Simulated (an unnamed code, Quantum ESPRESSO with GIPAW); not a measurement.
# CClF3: reducing one 13C shielding tensor by hand

A GIPAW calculation (PBEsol, plane-wave PAW, Quantum ESPRESSO with GIPAW in a patched development version; no macroscopic shape term) gives this shielding tensor, in ppm and Cartesian axes, for one C site of CClF3 (atom 9; CF3Cl; site symmetry m):

```
     17.80        0.00        0.00
      0.00       27.22        2.99
      0.00        2.97       18.40
```

The cell is the Cmc2_1 form of a database entry, atoms relaxed, static and at 0 K.

Shifts follow from reference lines fitted to measured solids with this functional and these files. 13C: δ = (162.2 − σ), zero at TMS, fitted to 6 measured values, from C, KHCO3, Li2CO3, MgCO3, Na2CO3 and SiC, with a scatter of 0.77 ppm r.m.s., on σ without the shape term. Kinds of site that fitted badly were split off after the misses were seen, so the scatter is that of the points kept.

**Task.** Find the isotropic shielding, the principal values, span and skew, and the reduced anisotropy and asymmetry, and turn them into shifts.

1. The isotropic value is a third of the trace: (17.80 + 27.22 + 18.40) / 3 = 21.1 ppm.

2. Line positions depend to first order on the symmetric part alone, (σ + σᵀ)/2, which here differs from the tensor by rounding at most. Less the isotropic value it is

```
     -3.34        0.00        0.00
      0.00        6.08        2.98
      0.00        2.98       -2.74
```

3. For this traceless matrix D, let p = tr(D²)/6 = 12.23 and q = det(D)/2 = 42.65. With φ = arccos(q / p^(3/2)) / 3 = 1.48°, the eigenvalues are 2√p cos(φ + 120°·m): 7.0, -3.3 and -3.7. So σ11 = 17.5, σ22 = 17.8 and σ33 = 28.1 ppm.

4. Span Ω = σ33 − σ11 = 10.6 ppm. Skew κ = 3(σ_iso − σ22)/Ω = 0.94.

5. In the Haeberlen order, zz is the value farthest from σ_iso (28.1), yy the nearest (17.8). The reduced anisotropy is σ_zz − σ_iso = 7.0 ppm and η = (σ_yy − σ_xx)/(σ_zz − σ_iso) = 0.04.

6. On the shift scale δ = (162.2 − σ): δ_iso = 141.1 ppm, δ11 = 144.7, δ22 = 144.4, δ33 = 134.1 ppm. From the shielding alone, a static powder pattern of a rigid site has its edges at δ11 and δ33 and its peak at δ22. The line's scatter, 0.77 ppm, is the least error to expect on δ_iso.

Measured cost of this study's runs, whether or not they are used above (PBEsol, CClF3, 10 atoms, k-mesh 3×3×3, cutoff 55 Ry), all on 4 MPI ranks of Arm Neoverse V2, shared host:

| program | run | wall time |
| --- | --- | --- |
| Quantum ESPRESSO's pw.x | SCF | 25 s |
| Quantum ESPRESSO's gipaw.x | NMR shieldings | 3.7 min |

Each time is that of one step. Some steps read the files of earlier runs, which need not all be listed here.

[Banner, clock, file and message-heading lines were taken out of the pw.x and gipaw.x logs.]

[Logs are printed without paths, hosts, clocks, repeated set-up lines and the standing remarks that a program may print on its own settings, such as how far it seeks lower states.]

[Hosts, paths, dates, database ids (printed as entryN), source tags and the programs' standing remarks are cut or masked in the printed files.]

[This study's Quantum ESPRESSO runs used a patched development version (8.0dev).]
